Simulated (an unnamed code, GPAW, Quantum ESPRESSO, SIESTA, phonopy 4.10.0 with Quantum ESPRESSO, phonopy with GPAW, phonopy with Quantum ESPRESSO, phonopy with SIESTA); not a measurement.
**TlCl (Pm-3m): modes at Γ in several programs**

Aim: the zone-centre modes of TlCl (Pm-3m) from the forces on displaced atoms, in more than one program.

Method: DFT LDA, scalar-relativistic, plane waves, JTH PAW pseudopotentials (first level), in Quantum ESPRESSO 7.5.

The database entry behind the starting cell differs from later determinations by our own check (0.1 to 0.3 % short, probably kX units), so it need not match the best structure at ambient conditions.

## 1. Set-up

Symmetry: Pm-3m, No. 221, cubic system. The conventional cell has a = 3.834 Å, b = 3.834 Å, c = 3.834 Å, α = 90.00°, β = 90.00°, γ = 90.00°. Tl has 8 Cl at 3.32 Å nearest. Nearest to Cl lie 8 Tl at 3.32 Å. Farther neighbours and most contacts between anions are not listed.

## 2. A probe with smearing

A cheap run with smearing and empty bands tells whether the crystal has a gap, which sets the smearing width and the k meshes later on.

This step: DFT LDA, scalar-relativistic, plane waves, PAW; PAW set soft_1 (unnamed code).

Contents of input.yaml:

```yaml
crystal:
  lattice:
    - [3.834, 0.0, 0.0]
    - [0.0, 3.834, 0.0]
    - [0.0, 0.0, 3.834]
  atoms:
    - { symbol: Tl, position: [0.0, 0.0, 0.0] }
    - { symbol: Cl, position: [0.5, 0.5, 0.5] }
kpoints:
  mp_grid: { grid: [6, 6, 6] }
hamiltonian:
  xc: lda
  pseudopotentials: { kind: paw, paw: { folder: soft_1 }, xc_functional: pbe }
scf:
  occupations: { method: gaussian, width: 0.1 }
output:
  forces: true
  stress: true
  eigenvalues: true
```

Run with:

```
dft run input.yaml --threads 4 --pin off --max-ram 9216MiB --backend cpu --events-out ev --progress --plain --runs-dir out
```

Numbers of over 12 decimals in the logs are rounded to 6 here.

Log:

```text
Engine: dft, aarch64-unknown-linux-gnu
Pseudopotentials: kind: paw
Pseudopotential: Tl, paw, valence charge 13, recommended cutoff 420 eV (normal), soft_1/Tl.paw
Pseudopotential: Cl, paw, valence charge 7, recommended cutoff 420 eV (normal), soft_1/Cl.paw
Functional definition: SPW92
  exchange = slater_x
  correlation = pw_c
Crystal: 2 atoms, lattice volume = 56.358 Å³
Basis set: ecut = 420 eV, 1141 PW (Γ)
Bands: 14, of which v1, the nominal top of the filled ones, is band 10 counted from 1 (9 counted from 0)
Symmetry: 48 space group operations
Space group: Pm-3m (ITA 221), of the structure as read, at distance tolerance 3.8e-5 Å
k-points: 20 of 216
Non-local potential: Tl, projectors of the file, l = 0: 2, l = 1: 2, l = 2: 2, l = 3: 1
Non-local potential: Cl, projectors of the file, l = 0: 2, l = 1: 2, l = 2: 1
PAW form: soft (Blöchl's): semilocal exchange-correlation on the pseudo side does not see the compensation charge
[...]
E_ewald      = -1435.613851
  E_core_change = 0.049051  (= ΣΔE_core)
  E_smearing   = -0.000000  (= −TS)
  E_closure    = 0.000000  (closes the sum)
  Σ components = -12193.997307   (vs F -12193.997307, Δ=0.00e0)
--- Forces (eV/Å), atoms counted from 1 ---
  atom   1  Tl     0.00000000    -0.00000000    -0.00000000
  atom   2  Cl     0.00000000     0.00000000     0.00000000
  max |Σ_I F_I| component: 7.63e-30 eV/Å
--- Stress (GPa, compression-positive) ---
       -3.150728       0.000000       0.000000
        0.000000      -3.150728       0.000000
        0.000000      -0.000000      -3.150728
  P = ⅓ Tr σ = -3.1507 GPa (-31.507 kbar)
--- Band table (eV; the first three rows and the last of 20) ---
  k-point 0: bands = [... 6 lower, 0.2590, 3.4556, 3.4556, 3.4556, 12.5635, 12.5635, 12.6241, 12.6241]
  k-point 1: bands = [... 6 lower, 0.0288, 3.5622, 3.5622, 3.6622, 10.4354, 12.3027, 12.3027, 12.7290]
  k-point 2: bands = [... 6 lower, -0.4024, 3.7884, 3.7884, 4.2986, 8.1219, 11.6630, 11.6630, 13.1669]
  k-point 19: bands = [... 6 lower, 2.6723, 2.9591, 2.9591, 2.9591, 7.2995, 7.2995, 7.2995, 17.5647]
[key lines of the parts left out:]
SCF converged after 7 iterations
Free energy (F): -12193.997307 eV
Fermi energy:    5.896854 eV
```

Run time: 1.1 s. Hardware: 4 threads of Arm Neoverse V1, shared host; peak memory 0.28 GiB; 2 s of CPU time.

Numbers from this step:

- pressure: -3.151 GPa
- gap on the k-mesh: 1.871 eV
- volume per atom: 28.18 Å³

A gap of 1.9 eV opens on this mesh, so the crystal is taken as an insulator; the start stands at -3.2 GPa.

## 3. Relaxing the cell, Quantum ESPRESSO LDA

A level has its own equilibrium cell, which is sought here; levels that aren't relaxed below take the first one's cell. Plane waves with JTH PAW potentials: the basis doesn't move with the atoms and converges with the cutoff.

This step: DFT LDA, scalar-relativistic, plane waves, JTH PAW pseudopotentials (Quantum ESPRESSO 7.5).

Contents of relax.py:

```python
import os
import numpy as np
from ase.io import read, write
from ase.calculators.espresso import Espresso, EspressoProfile
from ase.constraints import FixSymmetry
from ase.optimize import BFGS
from ase.filters import FrechetCellFilter

def calculator(label):
    return Espresso(profile=EspressoProfile(command='mpirun -n 4 pw.x -nk 4', pseudo_dir=os.path.abspath('pseudo')), directory=label,
                    pseudopotentials={'Tl': 'Tl.upf', 'Cl': 'Cl.upf'}, kpts=(6, 6, 6),
                    input_data=dict(ecutwfc=54.0, ecutrho=270.0, occupations='smearing', smearing='gaussian', degauss=0.002, conv_thr=1e-10,
                                    mixing_beta=0.7, electron_maxstep=200, tprnfor=True, tstress=True))

atoms = read('POSCAR')
atoms.set_constraint(FixSymmetry(atoms, symprec=1e-3))
atoms.calc = calculator('relax')
opt = BFGS(FrechetCellFilter(atoms), trajectory='relax.traj')
if not opt.run(fmax=0.002, steps=80):
    raise RuntimeError('relaxation not converged')
print('cell', atoms.cell.cellpar().round(4), 'volume per atom', round(atoms.get_volume() / len(atoms), 4))
```

Contents of POSCAR:

```
Tl Cl
 1.0000000000000000
     3.8340000000000001    0.0000000000000000    0.0000000000000000
     0.0000000000000000    3.8340000000000001    0.0000000000000000
     0.0000000000000000    0.0000000000000000    3.8340000000000001
 Tl  Cl 
   1   1
Direct
  0.0000000000000000  0.0000000000000000  0.0000000000000000
  0.5000000000000000  0.5000000000000000  0.5000000000000000
```

Run with:

```
python relax.py
```

Log:

```text
[clock times left out]
Step          Energy          fmax
BFGS:    0   -12132.220385        0.604078
BFGS:    1   -12132.234127        0.549571
BFGS:    2   -12132.280090        0.150585
BFGS:    3   -12132.286138        0.025151
BFGS:    4   -12132.285863        0.001010
cell [ 3.6844  3.6844  3.6844 90.     90.     90.    ] volume per atom 25.0074
```

Relaxation path:

```csv
step,energy less that of the first step (eV),volume (Å³)
1,0.0000,56.36
2,-0.0137,55.63
3,-0.0597,48.83
4,-0.0658,50.22
5,-0.0655,50.01
```

```csv
"conventional cell, symmetrised",before,after,change
a (Å),3.834,3.684,-3.9 %
b (Å),3.834,3.684,-3.9 %
c (Å),3.834,3.684,-3.9 %
volume (Å³/atom),28.18,25.01,-11.3 %
```

Final coordinates:

```xyz
2
Lattice="3.6844 0.0000 0.0000 0.0000 3.6844 0.0000 0.0000 0.0000 3.6844" Properties=species:S:1:pos:R:3 pbc="T T T"
Tl    0.0000    0.0000    0.0000
Cl    1.8422    1.8422    1.8422
```

Numbers from this step:

```yaml
volume_per_atom: 25.01 Å³
```

The cutoff is raised for this step, since the stress converges more slowly than the forces and a low one would shrink the cell.

## 4. Forces on displaced atoms, Quantum ESPRESSO LDA (own cell)

At the zone centre all cells move alike, so single atoms of the unit cell are moved, by 0.02 Å along the few directions that symmetry leaves unlike.

Contents of forces.py:

```python
import os
import numpy as np
from ase.io import read, write
from ase.calculators.espresso import Espresso, EspressoProfile
from glob import glob

def calculator(label):
    return Espresso(profile=EspressoProfile(command='mpirun -n 4 pw.x -nk 4', pseudo_dir=os.path.abspath('pseudo')), directory=label,
                    pseudopotentials={'Tl': 'Tl.upf', 'Cl': 'Cl.upf'}, kpts=(6, 6, 6),
                    input_data=dict(ecutwfc=40.0, ecutrho=200.0, occupations='smearing', smearing='gaussian', degauss=0.002, conv_thr=1e-10,
                                    mixing_beta=0.7, electron_maxstep=200, tprnfor=True, tstress=False))

forces = []
for name in sorted(glob('POSCAR-*')):
    atoms = read(name, format='vasp')
    atoms.calc = calculator(name.replace('POSCAR', 'disp'))
    forces.append(atoms.get_forces())
    print(name, 'energy', round(atoms.get_potential_energy(), 6), 'eV  largest force', round(float(abs(forces[-1]).max()), 5), 'eV/A', flush=True)
np.save('forces.npy', np.array(forces))
```

Contents of POSCAR:

```
Tl Cl
 1.0000000000000000
     3.6843971000000000    0.0000000000000000    0.0000000000000000
     0.0000000000000000    3.6843971000000000    0.0000000000000000
     0.0000000000000000    0.0000000000000000    3.6843971000000000
 Tl  Cl 
   1   1
Direct
  0.0000000000000000  0.0000000000000000  0.0000000000000000
  0.4999999999999999  0.4999999999999999  0.4999999999999999
```

Contents of displace.py:

```python
import phonopy
from phonopy.interface.calculator import read_crystal_structure, write_supercells_with_displacements

cell, info = read_crystal_structure('POSCAR', interface_mode='vasp')
ph = phonopy.Phonopy(cell, supercell_matrix=[1, 1, 1], primitive_matrix='P')
ph.generate_displacements(distance=0.02)
write_supercells_with_displacements('vasp', ph.supercell, ph.supercells_with_displacements)
ph.save('phonopy_disp.yaml')
print(len(ph.supercells_with_displacements), 'displaced supercells of', len(ph.supercell), 'atoms')
```

Run with:

```
python displace.py
python forces.py
```

Log:

```text
POSCAR-001 energy -12132.259056 eV  largest force 0.00988 eV/A
POSCAR-002 energy -12132.259054 eV  largest force 0.00968 eV/A
```

The largest force component is 0.0099 eV/Å. The forces are taken at 40 Ry, well under the cutoff of the relaxation, so they carry a larger basis error.

## 5. From forces to phonons, Quantum ESPRESSO LDA (own cell)

Forces over shifts give the constants, symmetry fills in the rest, and the drift of the forces is removed so that the acoustic modes vanish at Γ.

Contents of phonons.py:

```python
import numpy as np
import phonopy

ph = phonopy.load('phonopy_disp.yaml', produce_fc=False, is_nac=False)
f = np.load('forces.npy')
ph.forces = f - f.mean(axis=1, keepdims=True)
ph.produce_force_constants()
ph.symmetrize_force_constants()
ph.run_qpoints([[0, 0, 0]])
print('THz', np.round(ph.qpoints.frequencies[0], 3))
ph.set_irreps([0, 0, 0], degeneracy_tolerance=0.05)
ph.show_irreps()
```

Run with:

```
python phonons.py
```

Log:

```text
THz [-0.    -0.    -0.     1.989  1.989  1.989]

-------------------------------
  Irreducible representations
-------------------------------
q-point: [0. 0. 0.]
Point group: m-3m
Point group at q-point: m-3m

Original rotation matrices:

     1         2         3         4         5         6
 --------  --------  --------  --------  --------  --------
  1  0  0  -1  0  0   0 -1  0   0  1  0  -1  0  0   1  0  0
  0  1  0   0 -1  0   1  0  0  -1  0  0   0 -1  0   0  1  0
  0  0  1   0  0 -1   0  0  1   0  0 -1   0  0  1   0  0 -1

     7         8         9        10        11        12
 --------  --------  --------  --------  --------  --------
  0  1  0   0 -1  0   1  0  0  -1  0  0   0 -1  0   0  1  0
 -1  0  0   1  0  0   0 -1  0   0  1  0  -1  0  0   1  0  0
  0  0  1   0  0 -1   0  0 -1   0  0  1   0  0 -1   0  0  1

    13        14        15        16        17        18
 --------  --------  --------  --------  --------  --------
 -1  0  0   1  0  0   0  1  0   0 -1  0   0  0  1   0  0 -1
  0  1  0   0 -1  0   1  0  0  -1  0  0   1  0  0  -1  0  0
  0  0 -1   0  0  1   0  0 -1   0  0  1   0  1  0   0 -1  0

    19        20        21        22        23        24
 --------  --------  --------  --------  --------  --------
  0  0  1   0  0 -1   0  0  1   0  0 -1   0  0  1   0  0 -1
  0 -1  0   0  1  0  -1  0  0   1  0  0   0  1  0   0 -1  0
  1  0  0  -1  0  0   0 -1  0   0  1  0  -1  0  0   1  0  0

    25        26        27        28        29        30
 --------  --------  --------  --------  --------  --------
  0  0 -1   0  0  1   0  0 -1   0  0  1   0  0 -1   0  0  1
  1  0  0  -1  0  0   0 -1  0   0  1  0  -1  0  0   1  0  0
  0 -1  0   0  1  0  -1  0  0   1  0  0   0  1  0   0 -1  0

    31        32        33        34        35        36
 --------  --------  --------  --------  --------  --------
  0  0 -1   0  0  1   0  1  0   0 -1  0   1  0  0  -1  0  0
[...]
37        38        39        40        41        42
 --------  --------  --------  --------  --------  --------
[...]
43        44        45        46        47        48
 --------  --------  --------  --------  --------  --------
[...]
Transformation matrix:

 1.000  0.000  0.000
 0.000  1.000  0.000
 0.000  0.000  1.000

Rotation matrices after transformation matrix:

     E         i        C4        S4       C4^2       sgh
 --------  --------  --------  --------  --------  --------
[...]
C4        S4       C4^2       sgh       C2        sgd
 --------  --------  --------  --------  --------  --------
[...]
C4^2       sgh       C2        sgd       C3        S6
 --------  --------  --------  --------  --------  --------
[...]
C2        sgd       C3        S6        C4        S4
 --------  --------  --------  --------  --------  --------
[...]
C3        S6        C2        sgd       C3        S6
 --------  --------  --------  --------  --------  --------
[...]
C4        S4        C3        S6        C4        S4
 --------  --------  --------  --------  --------  --------
[...]
0  1  0   0 -1  0   0  0  1   0  0 -1   0  0  1   0  0 -1
  1  0  0  -1  0  0   1  0  0  -1  0  0   0 -1  0   0  1  0

    C3        S6        C2        sgd       C3        S6
 --------  --------  --------  --------  --------  --------
  0 -1  0   0  1  0  -1  0  0   1  0  0   0 -1  0   0  1  0
  0  0  1   0  0 -1   0  0  1   0  0 -1   0  0 -1   0  0  1
 -1  0  0   1  0  0   0  1  0   0 -1  0   1  0  0  -1  0  0

    C2        sgd       C3        S6        C4        S4
 --------  --------  --------  --------  --------  --------
 -1  0  0   1  0  0   0  1  0   0 -1  0   1  0  0  -1  0  0
  0  0 -1   0  0  1   0  0 -1   0  0  1   0  0 -1   0  0  1
  0 -1  0   0  1  0  -1  0  0   1  0  0   0  1  0   0 -1  0

Character table:

  1 (  -0.000): T1u
    ( 3,   0.0) ( 3, 180.0) ( 1,   0.0) ( 1, 180.0) ( 1, 180.0) ( 1,   0.0)
    ( 1,   0.0) ( 1, 180.0) ( 1, 180.0) ( 1,   0.0) ( 1, 180.0) ( 1,   0.0)
    ( 1, 180.0) ( 1,   0.0) ( 1, 180.0) ( 1,   0.0) ( 0,   0.0) ( 0,   0.0)
    ( 1, 180.0) ( 1,   0.0) ( 0,   0.0) ( 0,   0.0) ( 1,   0.0) ( 1, 180.0)
    ( 0,   0.0) ( 0,   0.0) ( 1, 180.0) ( 1,   0.0) ( 0,   0.0) ( 0,   0.0)
    ( 1,   0.0) ( 1, 180.0) ( 0,   0.0) ( 0,   0.0) ( 1,   0.0) ( 1, 180.0)
    ( 0,   0.0) ( 0,   0.0) ( 1, 180.0) ( 1,   0.0) ( 0,   0.0) ( 0,   0.0)
    ( 1, 180.0) ( 1,   0.0) ( 0,   0.0) ( 0,   0.0) ( 1,   0.0) ( 1, 180.0)

  4 (   1.989): T1u
    ( 3,   0.0) ( 3, 180.0) ( 1,   0.0) ( 1, 180.0) ( 1, 180.0) ( 1,   0.0)
    ( 1,   0.0) ( 1, 180.0) ( 1, 180.0) ( 1,   0.0) ( 1, 180.0) ( 1,   0.0)
    ( 1, 180.0) ( 1,   0.0) ( 1, 180.0) ( 1,   0.0) ( 0,   0.0) ( 0,   0.0)
    ( 1, 180.0) ( 1,   0.0) ( 0,   0.0) ( 0,   0.0) ( 1,   0.0) ( 1, 180.0)
    ( 0,   0.0) ( 0,   0.0) ( 1, 180.0) ( 1,   0.0) ( 0,   0.0) ( 0,   0.0)
    ( 1,   0.0) ( 1, 180.0) ( 0,   0.0) ( 0,   0.0) ( 1,   0.0) ( 1, 180.0)
    ( 0,   0.0) ( 0,   0.0) ( 1, 180.0) ( 1,   0.0) ( 0,   0.0) ( 0,   0.0)
    ( 1, 180.0) ( 1,   0.0) ( 0,   0.0) ( 0,   0.0) ( 1,   0.0) ( 1, 180.0)
```

Worked out from the results:

* highest optical zone-centre mode (no LO-TO term): 66.34 cm⁻¹
* lowest optical zone-centre mode: 66.34 cm⁻¹

No LO-TO term; unit eigenvectors of the mass-weighted matrix. The modes at Γ (shares of kinetic energy by element, %):

```csv
mode,frequency (cm⁻¹),symmetry,Tl %,Cl %
1,0.0,T1u,85,15
2,0.0,T1u,85,15
3,0.0,T1u,85,15
4,66.3,T1u,15,85
5,66.3,T1u,15,85
6,66.3,T1u,15,85
```

Displacements in mode 6 (66.3 cm⁻¹), the largest set to 1:
```
Tl1  0.00  0.00 -0.17
Cl2  0.00  0.00  1.00
```

The lowest optical mode at Γ lies at 66 cm⁻¹.

## 6. The level's own cell, GPAW LDA

A level has its own equilibrium cell, which is sought here; levels that aren't relaxed below take the first one's cell. Plane waves don't move with the atoms and converge with the cutoff; the PAW setups add fixed atomic parts.

This step: DFT LDA, scalar-relativistic, plane waves, GPAW PAW setups (GPAW 26.7.0).

Contents of relax.py:

```python
import os
import numpy as np
from ase.io import read, write
from gpaw import GPAW, PW, FermiDirac
from ase.constraints import FixSymmetry
from ase.optimize import BFGS
from ase.filters import FrechetCellFilter

def calculator(label):
    return GPAW(mode=PW(650), xc='LDA', kpts={'size': (8, 8, 8), 'gamma': True}, occupations=FermiDirac(0.01),
                convergence={'forces': 1e-4, 'density': 1e-7}, maxiter=200, txt=label + '.txt')

atoms = read('POSCAR')
atoms.set_constraint(FixSymmetry(atoms, symprec=1e-3))
atoms.calc = calculator('relax')
opt = BFGS(FrechetCellFilter(atoms), trajectory='relax.traj')
if not opt.run(fmax=0.002, steps=80):
    raise RuntimeError('relaxation not converged')
print('cell', atoms.cell.cellpar().round(4), 'volume per atom', round(atoms.get_volume() / len(atoms), 4))
```

POSCAR is that of step 4.

Run with:

```
mpirun -n 4 gpaw python relax.py
```

Log:

```text
[clock times left out]
Step          Energy          fmax
BFGS:    0       -7.285693        0.020320
BFGS:    1       -7.285718        0.017704
BFGS:    2       -7.285821        0.000075
cell [ 3.6886  3.6886  3.6886 90.     90.     90.    ] volume per atom 25.0922
cell [ 3.6886  3.6886  3.6886 90.     90.     90.    ] volume per atom 25.0922
cell [ 3.6886  3.6886  3.6886 90.     90.     90.    ] volume per atom 25.0922
cell [ 3.6886  3.6886  3.6886 90.     90.     90.    ] volume per atom 25.0922
```

Relaxation path:

```csv
step,energy less that of the first step (eV),volume (Å³)
1,0.0000,50.01
2,0.0000,50.04
3,-0.0001,50.18
```

```csv
"conventional cell, symmetrised",before,after,change
a (Å),3.684,3.689,+0.1 %
b (Å),3.684,3.689,+0.1 %
c (Å),3.684,3.689,+0.1 %
volume (Å³/atom),25.01,25.09,+0.3 %
```

The relaxed structure:

```cif
data_structure
_symmetry_space_group_name_H-M 'P 1'
_symmetry_Int_Tables_number 1
_cell_length_a 3.6886
_cell_length_b 3.6886
_cell_length_c 3.6886
_cell_angle_alpha 90.000
_cell_angle_beta 90.000
_cell_angle_gamma 90.000
_cell_volume 50.18
loop_
_atom_site_label
_atom_site_type_symbol
_atom_site_fract_x
_atom_site_fract_y
_atom_site_fract_z
_atom_site_occupancy
Tl1 Tl 0.00000 0.00000 0.00000 1
Cl2 Cl 0.50000 0.50000 0.50000 1
```

Worked out from the results:

* volume per atom: 25.09 Å³

Its volume is 0.3 % above that of the first level. The cutoff is raised for this step, since the stress converges more slowly than the forces and a low one would shrink the cell.

## 7. Displaced cells, GPAW LDA (own cell)

Contents of forces.py:

```python
import os
import numpy as np
from ase.io import read, write
from gpaw import GPAW, PW, FermiDirac
from glob import glob
from ase.parallel import parprint, world

def calculator(label):
    return GPAW(mode=PW(600), xc='LDA', kpts={'size': (8, 8, 8), 'gamma': True}, occupations=FermiDirac(0.01),
                convergence={'forces': 1e-4, 'density': 1e-7}, maxiter=200, txt=label + '.txt')

forces = []
for name in sorted(glob('POSCAR-*')):
    atoms = read(name, format='vasp')
    atoms.calc = calculator(name.replace('POSCAR', 'disp'))
    forces.append(atoms.get_forces())
    parprint(name, 'energy', round(atoms.get_potential_energy(), 6), 'eV  largest force', round(float(abs(forces[-1]).max()), 5), 'eV/A', flush=True)
if world.rank == 0:
    np.save('forces.npy', np.array(forces))
```

Contents of POSCAR:

```
Tl Cl
 1.0000000000000000
     3.6885530999999987    0.0000000000000000    0.0000000000000000
     0.0000000000000000    3.6885530999999987    0.0000000000000000
     0.0000000000000000    0.0000000000000000    3.6885530999999987
 Tl  Cl 
   1   1
Direct
  0.0000000000000000  0.0000000000000000  0.0000000000000000
  0.4999999999999999  0.4999999999999999  0.4999999999999999
```

displace.py is that of step 4.

Run with:

```
python displace.py
mpirun -n 4 gpaw python forces.py
```

Log:

```text
POSCAR-001 energy -7.283305 eV  largest force 0.00877 eV/A
POSCAR-002 energy -7.283305 eV  largest force 0.00876 eV/A
```

Worked out from the results:

| Quantity | Value |
| --- | --- |
| net force left over, by displaced cell | 0, 0 eV/Å |

The largest force component is 0.0088 eV/Å.

(Part 1 of 2 ends here.)

[Host names and launcher messages were left out of these logs when they were recorded.]

[Logs are printed without paths, hosts, clocks, repeated set-up lines and the standing remarks that a program may print on its own settings, such as how far it seeks lower states.]

[Hosts, paths, dates, database ids (printed as entryN), source tags and the programs' standing remarks are cut or masked in the printed files.]
